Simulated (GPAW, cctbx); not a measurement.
# Bonding in MgB2 as X-rays see it

Question: by how much does bonding change the X-ray structure factors of MgB2, how firmly does DFT give the change, and what does a routine refinement make of it?

**The experiment.** Convergent-beam electron diffraction, converted to X-ray structure factors at zero temperature (L. Wu, Y. Zhu, T. Vogt and co-workers, arXiv:cond-mat/0210107 (2002)). Static X-ray structure factors in e per cell: 001 2.17 ± 0.03, 100 5.61 ± 0.08, 101 10.88 ± 0.15, 002 11.8 ± 0.15.

The cell is fixed at the measured lattice constants. All numbers below are calculated, apart from the measured values cited.

Structure: P6/mmm (no. 191), a = 3.0860 Å, b = 3.0860 Å, c = 3.5210 Å, α = 90.00°, β = 90.00°, γ = 120.00°.

```
atom  mult.    x    y    z
 Mg1      1    0    0    0
  B1      2  1/3  2/3  1/2
```

**1. Density and charge transfer**

X-rays see the whole electron density, so the PAW density is rebuilt with its core regions. Subtracting spherical free atoms from the same code cancels the cores and leaves the deformation density Δρ, the part due to bonding.

Settings: PBE, 700 eV, 15×15×11 k-points (along the axes of the calculation cell), Fermi–Dirac width 0.05 eV; primitive cell of 3 atoms.

```console
$ OMP_NUM_THREADS=1 mpirun -n 4 gpaw python run.py > gpaw.log
```

```text
|iter:   1|       0s |  -16.860986 | +0.25 |       |
|iter:   2|       2s |  -16.590007 | -1.90 | -0.95 |
|iter:   3|       4s |  -15.418537 | -0.81 | -0.99 |
...
|iter:   6|       9s |  -15.415787c| -4.69 | -2.99 |
|iter:   7|      10s |  -15.415792c| -5.88 | -3.59 |
|iter:   8|      12s |  -15.415791c| -7.63c| -4.38c|
```

```text
grid (40, 40, 48)  electrons 22.000  moved by bonding 0.560 e
deformation density beyond 0.5 A of the nuclei: max 0.222, min -0.077 e/A^3
atom        x       y       z   Voronoi charge  moment
Mg1    0.0000  0.0000  0.0000      0.420       0.00
B 2    0.3333  0.6667  0.5000     -0.210       0.00
B 3    0.6667  0.3333  0.5000     -0.210       0.00
mean inner potential of superposed free atoms 17.725 V
total magnetic moment 0.000 muB
```

Deformation density in a plane through the shortest contact of the B atom at the origin, in 0.01 e/Å³ (clipped at ±99); x from -1.6 to 3.4 Å, y from 2.4 down to -2.4 Å:

```text
 -1   0   8  19  20   8   1   2   2   1   8  20  19   8   0  -1
  8   3  11  18  14   5  -1  -4  -4  -1   5  14  18  11   3   8
 20   .   .   .   2   0  -3  -5  -5  -3   0   2   .   .   .  20
 12   7   .   .  10   3  -2  -4  -4  -2   3  10   .   .   7  12
  1   0   8  20  20   8   0   0   0   0   8  20  20   8   0   1
 -4  -1   5  12  18   .   5  11  11   5   .  18  12   5  -2  -4
 -5  -3   0   2   .   .   .  21  21   .   .   .   2   0  -3  -5
 -4  -2   5  12  18   .   5  11  11   5   .  18  12   5  -1  -4
  1   0   8  20  20   8   0   0   0   0   8  20  20   8   0   1
 12   7   .   .  10   3  -2  -4  -4  -2   3  10   .   .   7  12
 20   .   .   .   2   0  -3  -5  -5  -3   0   2   .   .   .  20
  8   3  11  18  14   5  -1  -4  -4  -1   5  14  18  11   3   8
 -1   0   8  19  20   8   1   2   2   1   8  20  19   8   0  -1
```

Atoms in or within 0.15 Å of the plane: B (2.7, -1.5), B (2.7, 1.5), B (0.0, 0.0), B (1.8, 0.0), B (-0.9, -1.5), B (-0.9, 1.5) Å. Dots mark points within about 0.45 Å of a nucleus; large values next to them are atomic features.

B gains most (-0.21 e) and Mg loses most (+0.42 e), as electronegativity suggests. Such charges fall far short of formal ones, since overlapping free atoms already put density on their neighbours. Along the shortest contact from the B atom at the map's origin, B–B at 1.78 Å, Δρ is +0.22 e/Å³ at the midpoint: a bond charge, the mark of covalency. At the midpoints of other shortest contacts it is -0.01 (Mg–B, 2.50 Å) and -0.03 (Mg–Mg, 3.09 Å) e/Å³. Point values carry grid noise of about 0.01 e/Å³. The run needed 8 iterations, 21 s on 4 cores of Arm Neoverse N1 (shared host), peak memory 0.72 GiB.

**2. From the density to structure factors**

The Fourier components of Δρ, added to those of the free atoms, give the static X-ray structure factors; the Mott–Bethe relation turns them into the Fourier components V of the potential that fast electrons feel.

```text
static structure factors of the conventional cell: F in electrons, V (Mott-Bethe) in volts
   h  k  l      d  |F| table  |F| free   |F| DFT   change   |V| free  |V| DFT  change %
   0  0  1  3.5210     2.784     2.811     2.199   -0.612     1.587    0.389    -75.5
   1  0  0  2.6726     6.079     6.069     5.797   -0.272     1.050    1.356     29.2
   1  0  1  2.1288    10.649    10.636    10.756    0.120     4.552    4.466     -1.9
   0  0  2  1.7605    11.759    11.746    11.886    0.141     5.016    4.948     -1.4
   1  1  0  1.5430    10.905    10.887    10.760   -0.126     4.176    4.224      1.1
   1  0  2  1.4702     5.113     5.082     5.046   -0.035     0.654    0.667      1.8
   1  1  1  1.4133     3.195     3.162     3.262    0.100     0.366    0.398      8.6
   2  0  0  1.3363     4.780     4.751     4.942    0.191     0.634    0.580     -8.5
   2  0  1  1.2493     7.873     7.846     7.753   -0.093     2.255    2.278      1.0
   0  0  3  1.1737     2.613     2.593     2.475   -0.119     0.129    0.103    -20.0
   1  1  2  1.1604     9.074     9.045     9.088    0.043     2.753    2.744     -0.3
   1  0  3  1.0746     6.995     6.971     7.025    0.055     1.828    1.818     -0.5
```

The largest X-ray change is -0.61 e on 001, 21.8 % of |F|. For electrons V goes as (Z − F)/g², so a change of F counts against Z − F, which is small at low angle and wherever the atoms' terms cancel: |V| of 001 moves by -75.5 % (1.59 to 0.39 V) against -21.8 % in |F|. These compare absolute values; so weak a component may also change sign. The last three rows change by 0.12 e or less, against 0.61 e at the top: the effect is concentrated at low angle. The tabulated Hartree–Fock atoms differ from the free DFT atoms by up to 0.03 e, so the choice of reference atom matters too.

Against the measurement (e per cell):

| hkl | measured | s.u. | free atoms | PBE | error |
| --- | --- | --- | --- | --- | --- |
| 001 | 2.17 | 0.03 | 2.811 | 2.199 | +0.029 |
| 100 | 5.61 | 0.08 | 6.069 | 5.797 | +0.187 |
| 101 | 10.88 | 0.15 | 10.636 | 10.756 | -0.124 |
| 002 | 11.8 | 0.15 | 11.746 | 11.886 | +0.086 |

R = Σ|ΔF|/ΣF goes from 4.59 % for free atoms to 1.40 % with bonding; the worst miss is 100, +0.187 e, 2.3 s.u.

**3. Which functional?**

The same geometry is run with other functionals, to see whether the bonding signal is larger than the spread between approximations. Free atoms are LDA for LDA and PBE otherwise; meta-GGAs and hybrids keep PBE cores. Any other changed setting is in the row's label.

```csv
run,ΔF 001 (e),ΔF 100 (e),ΔF 200 (e),q(B) (e),moved (e),R vs measured (%),time
PBE,-0.612,-0.272,+0.191,-0.210,0.560,1.40,21 s
LDA,-0.626,-0.276,+0.186,-0.212,0.565,1.46,21 s
RPBE,-0.614,-0.273,+0.202,-0.215,0.558,1.38,22 s
revPBE,-0.613,-0.273,+0.199,-0.214,0.559,1.38,22 s
SCAN,-0.630,-0.276,+0.244,-0.218,0.606,1.39,61 s
r2SCAN,-0.633,-0.279,+0.220,-0.226,0.594,1.23,55 s
```

At the base's settings ΔF(001) spans -0.633 to -0.612 e, a spread of 3 % of the PBE value; over the three listed reflections the spread is at most 30 %, so the sign holds and the size hangs on the functional. Against experiment the order is r2SCAN (1.23 %), RPBE (1.38 %), revPBE (1.38 %) and SCAN (1.39 %), last LDA (1.46 %). The mean s.u. is 1.35 % on the same scale. Times are from shared hosts.

**4. Refining ordinary atoms against data with bonding**

Routine crystallography fits spherical atoms. To see the bias, intensities are simulated from tabulated atoms plus the DFT change ΔF, so that bonding alone can misfit (1906 reflections of the full sphere, merged to the counts below, to 0.4 Å, 1 % proportional noise plus counting noise, assumed isotropic U as listed, Δρ smeared by the mean U) and refined with cctbx over different ranges.

```csv
range,data,R1,GooF,U Mg1 (true 0.0061),U B1 (true 0.0075),largest shift (Å),"Δρ max, min (e/Å³)"
all data,127,0.0107,3.29,0.0061,0.0077,0.0000,"0.22, -0.12"
"low resolution, d > 0.84",21,0.0195,7.99,0.0059,0.0073,0.0000,"0.23, -0.08"
"high order, d < 0.75",100,0.0042,0.96,0.0060,0.0076,0.0000,"0.05, -0.04"
"occupancies free, d > 0.7",33,0.0139,6.10,0.0062,0.0085,0.0000,"0.23, -0.12"
```

With all data GooF is 3.29, so the misfit of spherical atoms stands above the noise; the top residual peak lies 0.89 Å from B and 0.89 Å from B, between them. No U is off by more than 3 s.u. at low resolution. Symmetry fixes every coordinate, so the shifts are zero by construction. With Mg1 held at 1 and the scale free, the other occupancies refine to B1 1.024(0.013), within three s.u. of full.

**5. Answer**

Bonding moves 0.56 e in the primitive cell of MgB2 and changes the structure factors of the conventional cell in the table above by at most 0.61 e (001, 21.8 %). That takes R against the measured values from 4.59 to 1.40 %, though 002 gets worse. The shortest bond, B–B, has Δρ = +0.22 e/Å³ at its midpoint, a covalent bond charge. At the base's settings ΔF(001) spans -0.633 to -0.612 e, a spread of 3 % of the PBE value; over the three listed reflections the spread is at most 30 %, so the sign holds and the size hangs on the functional. With all data GooF is 3.29, so the misfit of spherical atoms stands above the noise. Limits: static density, frozen cores, no spin–orbit coupling.

[Outputs are excerpts: Python notices, other lines and further rows are left out; steps that failed or that the build refused (PBEsol, TPSS) are not shown.]

[Logs are printed without paths, hosts, clocks, repeated set-up lines and the standing remarks that a program may print on its own settings, such as how far it seeks lower states.]
